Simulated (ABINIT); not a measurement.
**A GW run on Sr2H6Ru (Fm-3m) in ABINIT, with inputs changed**

A base run on Sr2H6Ru (Fm-3m), then changed inputs.

Program: ABINIT 10.8.3. Level of theory: LDA and many-body steps on it, plane waves. Results are calculated unless marked as measured.

### Step 1. The starting structure

It takes space group Fm-3m (No. 225, cubic). Conventional cell: a = 7.600 Å, b = 7.600 Å, c = 7.600 Å, α = 90.00°, β = 90.00°, γ = 90.00°. Nearest to Sr lie 12 H at 2.69 Å. Nearest to H lie 1 Ru at 1.69 Å and 4 H at 2.40 Å and 4 Sr at 2.69 Å. Nearest to Ru lie 6 H at 1.69 Å. Farther neighbours are not listed.

The cell and positions come from the Crystallography Open Database and are kept as given unless a step says otherwise.

### Step 2. Screening, 2×2×2 mesh, 57 bands, screening to 87.1 eV

This step: ABINIT 10.8.3; RPA screening on LDA, plane waves, norm-conserving pseudopotentials.

The RPA dielectric matrix is built and inverted for each q.

The input, run.abi:

```
acell 3*1.0 Angstrom
rprim 
  0.000000000000 3.800000000000 3.800000000000
  3.800000000000 0.000000000000 3.800000000000
  3.800000000000 3.800000000000 -0.000000000000
ntypat 3
znucl 38 1 44
natom 9
typat 1 1 2 2 2 2 2 2 3
xred 
  0.250000000000 0.250000000000 0.250000000000
  0.750000000000 0.750000000000 0.750000000000
  0.777000000000 0.223000000000 0.223000000000
  0.223000000000 0.777000000000 0.223000000000
  0.223000000000 0.777000000000 0.777000000000
  0.777000000000 0.223000000000 0.777000000000
  0.223000000000 0.223000000000 0.777000000000
  0.777000000000 0.777000000000 0.223000000000
  0.000000000000 0.000000000000 0.000000000000
pp_dirpath "pseudos"
pseudos "Sr.upf, H.upf, Ru.upf"
ecut 40
ngkpt 2 2 2
nshiftk 1
shiftk 0 0 0
kptopt 1
chksymbreak 0
istwfk *1
occopt 1
irdwfk 1
optdriver 3
nband 57
ecuteps 3.2
inclvkb 2
awtr 1
symchi 1
indata_prefix "in"
outdata_prefix "out"
tmpdata_prefix "tmp"
```

Command:

```sh
OMP_NUM_THREADS=1 mpirun -n 4 abinit run.abi > log
```

Log:

```text
.Version 10.8.3 of ABINIT. v10.8.2 released Aug 2026.

 Symmetries : space group Fm -3 m (#225); Bravais cF (face-center cubic)
[... echo of the input left out ...]
== DATASET  1 ==================================================================
-   mpi_nproc: 4, omp_nthreads: 1 (-1 if OMP is not activated)

--- !DatasetInfo
iteration_state: {dtset: 1, }
dimensions: {natom: 9, nkpt: 3, mband: 57, nsppol: 1, nspinor: 1, nspden: 1, mpw: 8952, }
cutoff_energies: {ecut:  40.0, pawecutdg:  -1.0, }
electrons: {nelect:   4.20000000E+01, charge:   0.00000000E+00, occopt:   1.00000000E+00, tsmear:   1.00000000E-02, }

 SCREENING: Calculation of the susceptibility and dielectric matrices

 Based on a program developped by R.W. Godby, V. Olevano, G. Onida, and L. Reining.
 Incorporated in ABINIT by V. Olevano, G.-M. Rignanese, and M. Torrent.
.Using double precision arithmetic ; gwpc =  8

[... cell and pseudopotentials left out ...]
--------------------------------------------------------------------------------

 ==== K-mesh for the wavefunctions ====
 Number of points in the irreducible wedge :     3
[... list of points left out ...]
 Together with 48 symmetry operations and time-reversal symmetry
 yields     8 points in the full Brillouin Zone.

 ==== Q-mesh for the screening function ====
 Number of points in the irreducible wedge :     3
[... list of points left out ...]
 Together with 48 symmetry operations and time-reversal symmetry
 yields     8 points in the full Brillouin Zone.

 setmesh: FFT mesh size selected  =    40x   40x   40
          total number of points  =        64000

 vcoul_init : cutoff-mode = AUXILIARY_FUNCTION
 q-points for optical limit:   1
     1)      0.000010    0.000020    0.000030

- screening: taking advantage of time-reversal symmetry
- Maximum band index for partially occupied states nbvw = 21
- Remaining bands to be divided among processors   nbcw = 36
- Number of bands treated by each node ~9

 Number of electrons calculated from density =   42.0000; Expected =   42.0000
 average of density, n =  0.056712
 r_s =    1.6147
 omega_plasma =   22.9716 [eV]

 calculating chi0 at frequencies [eV] :
  1    0.000000E+00    0.000000E+00
  2    0.000000E+00    2.297162E+01

--------------------------------------------------------------------------------
  q-point number  1        q = ( 0.000000, 0.000000, 0.000000) [r.l.u.]
--------------------------------------------------------------------------------
[... chi0 elements left out ...]
 For q-point:  0.000010 0.000020 0.000030
  dielectric constant =   4.5768
  dielectric constant without local fields =   5.5265

  Average fulfillment of the sum rule on Im[epsilon] for q-point    1 :     41.80  [%]
[... wings left out ...]
  q-point number  2        q = ( 0.500000, 0.000000, 0.000000) [r.l.u.]
--------------------------------------------------------------------------------
[... chi0 elements left out ...]
  Average fulfillment of the sum rule on Im[epsilon] for q-point    2 :     53.12  [%]

 [... 1 further q-points ...]
```

Wall time 16 s (4 MPI ranks of Arm Neoverse N1, shared host); peak memory 1.2 GiB.

This step gave:

- ε∞ with local fields, on this mesh, along the program's q direction: 4.577
- the same without local fields: 5.527
- plasma frequency: 22.97 eV
- plane waves in the screening matrix: 181

Local fields lower ε∞ by 17 %. On a Γ-centred mesh this coarse the value itself is usually too large, while a short band sum pulls it down.

### Step 3. Base

The self-energy is evaluated for the states that the input lists, and the levels follow from it, in one-shot runs by the linearised quasiparticle equation.

This step: G0W0 on LDA, plane waves, norm-conserving pseudopotentials.

Changes to run.abi since step 2:

```diff
@@ -30,8 +30,17 @@
 irdwfk 1
-optdriver 3
+optdriver 4
 nband 57
+gwcalctyp 0
+ecutsigx 40
+symsigma 1
+nkptgw 2
+kptgw 
+  0.0000000000 0.0000000000 0.0000000000
+  0.5000000000 0.5000000000 0.0000000000
+bdgw 
+  19 23
+  20 23
 ecuteps 3.2
-inclvkb 2
-awtr 1
-symchi 1
+irdscr 1
+ppmodel 1
 indata_prefix "in"
```

Log:

```text
.Version 10.8.3 of ABINIT. v10.8.2 released Aug 2026.

 Symmetries : space group Fm -3 m (#225); Bravais cF (face-center cubic)
[... echo of the input left out ...]
== DATASET  1 ==================================================================
-   mpi_nproc: 4, omp_nthreads: 1 (-1 if OMP is not activated)

--- !DatasetInfo
iteration_state: {dtset: 1, }
dimensions: {natom: 9, nkpt: 3, mband: 57, nsppol: 1, nspinor: 1, nspden: 1, mpw: 8952, }
cutoff_energies: {ecut:  40.0, pawecutdg:  -1.0, }
electrons: {nelect:   4.20000000E+01, charge:   0.00000000E+00, occopt:   1.00000000E+00, tsmear:   1.00000000E-02, }

 SIGMA: Calculation of the GW corrections

 Based on a program developped by R.W. Godby, V. Olevano, G. Onida, and L. Reining.
 Incorporated in ABINIT by V. Olevano, G.-M. Rignanese, and M. Torrent.
.Using double precision arithmetic ; gwpc =  8

[... cell and pseudopotentials left out ...]
--------------------------------------------------------------------------------

 ==== K-mesh for the wavefunctions ====
 Number of points in the irreducible wedge :     3
[... list of points left out ...]
 Together with 48 symmetry operations and time-reversal symmetry
 yields     8 points in the full Brillouin Zone.

 ==== Q-mesh for screening function ====
 Number of points in the irreducible wedge :     3
[... list of points left out ...]
 Together with 48 symmetry operations and time-reversal symmetry
 yields     8 points in the full Brillouin Zone.

 vcoul_init : cutoff-mode = AUXILIARY_FUNCTION
 q-points for optical limit:   1
     1)      0.000010    0.000020    0.000030
 setmesh: FFT mesh size selected  =    60x   60x   60
          total number of points  =       216000

 Number of electrons calculated from density =   42.0000; Expected =   42.0000
 average of density, n =  0.056712
 r_s =    1.6147
 omega_plasma =   22.9716 [eV]

 === KS Band Gaps ===
  >>>> For spin  1
   Minimum direct gap =   2.1537 [eV], located at k-point      :   0.5000  0.5000  0.0000
   Fundamental gap    =   2.0934 [eV], Top of valence bands at :   0.0000  0.0000  0.0000
                                       Bottom of conduction at :   0.5000  0.5000  0.0000
 SIGMA fundamental parameters:
 PLASMON POLE MODEL  1
 number of plane-waves for SigmaX                 8873
 number of plane-waves for SigmaC and W            181
 number of plane-waves for wavefunctions          8873
 number of bands                                    57
 number of independent spin polarizations            1
 number of spinorial components                      1
 number of k-points in IBZ                           3
 number of q-points in IBZ                           3
 number of symmetry operations                      48
 number of k-points in BZ                            8
 number of q-points in BZ                            8
 number of frequencies for dSigma/dE                 9
 frequency step for dSigma/dE [eV]                0.25
 number of omega for Sigma on real axis              0
 max omega for Sigma on real axis  [eV]           0.00
 zcut for avoiding poles [eV]                     0.10

 EPSILON^-1 parameters (SCR file):
 dimension of the eps^-1 matrix on file            181
 dimension of the eps^-1 matrix used               181
 number of plane-waves for wavefunctions          8873
 number of bands                                    57
 number of q-points in IBZ                           3
 number of frequencies                               2
 number of real frequencies                          1
 number of imag frequencies                          1

 matrix elements of self-energy operator (all in [eV])

 Perturbative Calculation

--- !SelfEnergy_ee
iteration_state: {dtset: 1, }
kpoint     : [   0.000,    0.000,    0.000, ]
spin       : 1
KS_gap     :    3.716
QP_gap     :    5.277
Delta_QP_KS:    1.561
data: !SigmaeeData |
     Band     E0 <VxcDFT>   SigX SigC(E0)      Z dSigC/dE  Sig(E)    E-E0       E
       19   4.731 -18.587 -21.930   4.109   0.774  -0.291 -17.994   0.593   5.324
       20   4.731 -18.587 -21.930   4.109   0.774  -0.291 -17.994   0.593   5.324
       21   4.731 -18.587 -21.930   4.109   0.774  -0.291 -17.994   0.593   5.324
       22   8.447 -13.841  -8.131  -3.103   0.826  -0.210 -11.687   2.154  10.601
       23   8.447 -13.841  -8.131  -3.103   0.826  -0.210 -11.687   2.154  10.601

--- !SelfEnergy_ee
iteration_state: {dtset: 1, }
kpoint     : [   0.500,    0.500,    0.000, ]
spin       : 1
KS_gap     :    2.154
QP_gap     :    3.295
Delta_QP_KS:    1.141
data: !SigmaeeData |
     Band     E0 <VxcDFT>   SigX SigC(E0)      Z dSigC/dE  Sig(E)    E-E0       E
       20   4.670 -18.457 -21.739   4.083   0.773  -0.294 -17.838   0.618   5.289
       21   4.670 -18.457 -21.739   4.083   0.773  -0.294 -17.838   0.618   5.289
       22   6.824 -13.676  -8.905  -2.640   0.826  -0.211 -11.917   1.760   8.584
       23   8.111 -10.143  -4.778  -3.076   0.844  -0.185  -8.212   1.931  10.042

== END DATASET(S) ==============================================================
================================================================================

 -outvars: echo values of variables after computation  --------
           etotal      0.0000000000E+00
            nband          57
             nkpt           3
          spgroup         225
 [... the other variables as echoed above ...]

 Calculation completed.
```

Elapsed: 8.7 s, on 4 MPI ranks; peak memory 1.1 GiB.

This step gave:

```
G0W0 gap on the points computed              : 3.26 eV
starting gap on the mesh                     : 2.093 eV
k of the valence top                         : 0, 0, 0
k of the conduction bottom                   : 0.5, 0.5, 0
Z at the valence top                         : 0.774
Z at the conduction bottom                   : 0.826
least direct G0W0 gap on the computed points : 3.295 eV
```

The gap on the mesh goes from 2.09 eV to 3.26 eV, a correction of +1.17 eV.

### Step 4. Broadening of the poles

Changes to run.abi since step 3:

```diff
@@ -45,2 +45,3 @@
 ppmodel 1
+zcut 0.01 eV
 indata_prefix "in"
```

Log:

```text
.Version 10.8.3 of ABINIT. v10.8.2 released Aug 2026.

 Symmetries : space group Fm -3 m (#225); Bravais cF (face-center cubic)
[... echo of the input left out ...]
== DATASET  1 ==================================================================
-   mpi_nproc: 4, omp_nthreads: 1 (-1 if OMP is not activated)

--- !DatasetInfo
iteration_state: {dtset: 1, }
dimensions: {natom: 9, nkpt: 3, mband: 57, nsppol: 1, nspinor: 1, nspden: 1, mpw: 8952, }
cutoff_energies: {ecut:  40.0, pawecutdg:  -1.0, }
electrons: {nelect:   4.20000000E+01, charge:   0.00000000E+00, occopt:   1.00000000E+00, tsmear:   1.00000000E-02, }

 SIGMA: Calculation of the GW corrections

 Based on a program developped by R.W. Godby, V. Olevano, G. Onida, and L. Reining.
 Incorporated in ABINIT by V. Olevano, G.-M. Rignanese, and M. Torrent.
.Using double precision arithmetic ; gwpc =  8

[... cell and pseudopotentials left out ...]
--------------------------------------------------------------------------------

 ==== K-mesh for the wavefunctions ====
 Number of points in the irreducible wedge :     3
[... list of points left out ...]
 Together with 48 symmetry operations and time-reversal symmetry
 yields     8 points in the full Brillouin Zone.

 ==== Q-mesh for screening function ====
 Number of points in the irreducible wedge :     3
[... list of points left out ...]
 Together with 48 symmetry operations and time-reversal symmetry
 yields     8 points in the full Brillouin Zone.

 vcoul_init : cutoff-mode = AUXILIARY_FUNCTION
 q-points for optical limit:   1
     1)      0.000010    0.000020    0.000030
 setmesh: FFT mesh size selected  =    60x   60x   60
          total number of points  =       216000

 Number of electrons calculated from density =   42.0000; Expected =   42.0000
[...]
number of omega for Sigma on real axis              0
 max omega for Sigma on real axis  [eV]           0.00
 zcut for avoiding poles [eV]                     0.01

 EPSILON^-1 parameters (SCR file):
 dimension of the eps^-1 matrix on file            181
 dimension of the eps^-1 matrix used               181
 number of plane-waves for wavefunctions          8873
 number of bands                                    57
 number of q-points in IBZ                           3
 number of frequencies                               2
 number of real frequencies                          1
 number of imag frequencies                          1

 matrix elements of self-energy operator (all in [eV])

 Perturbative Calculation

--- !SelfEnergy_ee
iteration_state: {dtset: 1, }
kpoint     : [   0.000,    0.000,    0.000, ]
spin       : 1
KS_gap     :    3.716
QP_gap     :    5.263
Delta_QP_KS:    1.547
data: !SigmaeeData |
     Band     E0 <VxcDFT>   SigX SigC(E0)      Z dSigC/dE  Sig(E)    E-E0       E
       19   4.731 -18.587 -21.930   4.109   0.774  -0.292 -17.994   0.593   5.324
       20   4.731 -18.587 -21.930   4.109   0.774  -0.292 -17.994   0.593   5.324
       21   4.731 -18.587 -21.930   4.109   0.774  -0.292 -17.994   0.593   5.324
[...]
--- !SelfEnergy_ee
iteration_state: {dtset: 1, }
kpoint     : [   0.500,    0.500,    0.000, ]
spin       : 1
KS_gap     :    2.154
QP_gap     :    3.295
Delta_QP_KS:    1.141
data: !SigmaeeData |
     Band     E0 <VxcDFT>   SigX SigC(E0)      Z dSigC/dE  Sig(E)    E-E0       E
[...]
22   6.824 -13.676  -8.905  -2.640   0.826  -0.211 -11.917   1.760   8.584
       23   8.111 -10.143  -4.778  -3.076   0.844  -0.185  -8.212   1.931  10.042

== END DATASET(S) ==============================================================
================================================================================

 -outvars: echo values of variables after computation  --------
           etotal      0.0000000000E+00
            nband          57
             nkpt           3
          spgroup         225
 [... the other variables as echoed above ...]

 Calculation completed.
```

Wall time 8.7 s (4 MPI ranks); peak memory 1.1 GiB.

This step gave:

* G0W0 gap on the points computed: 3.26 eV
* starting gap on the mesh: 2.093 eV
* k of the valence top: 0, 0, 0
* k of the conduction bottom: 0.5, 0.5, 0
* Z at the valence top: 0.774
* Z at the conduction bottom: 0.826
* least direct G0W0 gap on the computed points: 3.295 eV

Against G0W0 in ABINIT (2×2×2 mesh, 57 bands, screening to 87.1 eV, Godby-Needs plasmon pole), the gap moves by +0.000 eV.

### Step 5. Smaller part of the screening matrix

Changes to run.abi since step 4:

```diff
@@ -42,6 +42,5 @@
   20 23
-ecuteps 3.2
+ecuteps 0.8
 irdscr 1
 ppmodel 1
-zcut 0.01 eV
 indata_prefix "in"
```

Log:

```text
.Version 10.8.3 of ABINIT. v10.8.2 released Aug 2026.

 Symmetries : space group Fm -3 m (#225); Bravais cF (face-center cubic)
[... echo of the input left out ...]
== DATASET  1 ==================================================================
-   mpi_nproc: 4, omp_nthreads: 1 (-1 if OMP is not activated)

--- !DatasetInfo
iteration_state: {dtset: 1, }
dimensions: {natom: 9, nkpt: 3, mband: 57, nsppol: 1, nspinor: 1, nspden: 1, mpw: 8952, }
cutoff_energies: {ecut:  40.0, pawecutdg:  -1.0, }
electrons: {nelect:   4.20000000E+01, charge:   0.00000000E+00, occopt:   1.00000000E+00, tsmear:   1.00000000E-02, }

 SIGMA: Calculation of the GW corrections

 Based on a program developped by R.W. Godby, V. Olevano, G. Onida, and L. Reining.
 Incorporated in ABINIT by V. Olevano, G.-M. Rignanese, and M. Torrent.
.Using double precision arithmetic ; gwpc =  8

[... cell and pseudopotentials left out ...]
--------------------------------------------------------------------------------

 ==== K-mesh for the wavefunctions ====
 Number of points in the irreducible wedge :     3
[... list of points left out ...]
 Together with 48 symmetry operations and time-reversal symmetry
 yields     8 points in the full Brillouin Zone.

 ==== Q-mesh for screening function ====
 Number of points in the irreducible wedge :     3
[... list of points left out ...]
 Together with 48 symmetry operations and time-reversal symmetry
 yields     8 points in the full Brillouin Zone.

 vcoul_init : cutoff-mode = AUXILIARY_FUNCTION
 q-points for optical limit:   1
     1)      0.000010    0.000020    0.000030
 setmesh: FFT mesh size selected  =    60x   60x   60
          total number of points  =       216000

 Number of electrons calculated from density =   42.0000; Expected =   42.0000
[...]
number of omega for Sigma on real axis              0
 max omega for Sigma on real axis  [eV]           0.00
 zcut for avoiding poles [eV]                     0.10

 EPSILON^-1 parameters (SCR file):
 dimension of the eps^-1 matrix on file            181
 dimension of the eps^-1 matrix used                27
 number of plane-waves for wavefunctions          8873
 number of bands                                    57
 number of q-points in IBZ                           3
 number of frequencies                               2
 number of real frequencies                          1
 number of imag frequencies                          1

 matrix elements of self-energy operator (all in [eV])

 Perturbative Calculation

--- !SelfEnergy_ee
iteration_state: {dtset: 1, }
kpoint     : [   0.000,    0.000,    0.000, ]
spin       : 1
KS_gap     :    3.716
QP_gap     :    5.701
Delta_QP_KS:    1.985
data: !SigmaeeData |
     Band     E0 <VxcDFT>   SigX SigC(E0)      Z dSigC/dE  Sig(E)    E-E0       E
       19   4.731 -18.587 -21.930   3.589   0.803  -0.245 -18.390   0.198   4.928
       20   4.731 -18.587 -21.930   3.589   0.803  -0.245 -18.390   0.198   4.928
       21   4.731 -18.587 -21.930   3.589   0.803  -0.245 -18.390   0.198   4.928
[...]
--- !SelfEnergy_ee
iteration_state: {dtset: 1, }
kpoint     : [   0.500,    0.500,    0.000, ]
spin       : 1
KS_gap     :    2.154
QP_gap     :    3.682
Delta_QP_KS:    1.528
data: !SigmaeeData |
     Band     E0 <VxcDFT>   SigX SigC(E0)      Z dSigC/dE  Sig(E)    E-E0       E
[...]
22   6.824 -13.676  -8.905  -2.683   0.841  -0.188 -11.919   1.757   8.581
       23   8.111 -10.143  -4.778  -3.188   0.847  -0.180  -8.299   1.844   9.955

== END DATASET(S) ==============================================================
================================================================================

 -outvars: echo values of variables after computation  --------
           etotal      0.0000000000E+00
            nband          57
             nkpt           3
          spgroup         225
 [... the other variables as echoed above ...]

 Calculation completed.
```

It took 7.2 s on 4 MPI ranks; peak memory 1.1 GiB; 28 s of CPU time.

This step gave:

```
G0W0 gap on the points computed              : 3.653 eV
starting gap on the mesh                     : 2.093 eV
k of the valence top                         : 0, 0, 0
k of the conduction bottom                   : 0.5, 0.5, 0
Z at the valence top                         : 0.803
Z at the conduction bottom                   : 0.841
least direct G0W0 gap on the computed points : 3.681 eV
```

[end of part 1 of 2]

[Paths, hosts, dates, memory and timing lines, banners, echoed tables and standing remarks are left out of the program output.]

[Logs are printed without paths, hosts, clocks, repeated set-up lines and the standing remarks that a program may print on its own settings, such as how far it seeks lower states.]

[Runs of the session that timed out or met a known fault of the program may be left out.]

[Hosts, paths, dates, database ids (printed as entryN), source tags and the programs' standing remarks are cut or masked in the printed files.]

[G0W0 gaps are taken among the corrected bands and points alone; a level outside them can change the order at an edge.]

[Where the unnamed code stands beside ABINIT at settings called matched, ABINIT's density can come from a denser mesh and the files from another edition; pairs whose starting gaps differed by over 0.03 eV were left out, so agreement reads better than it is.]
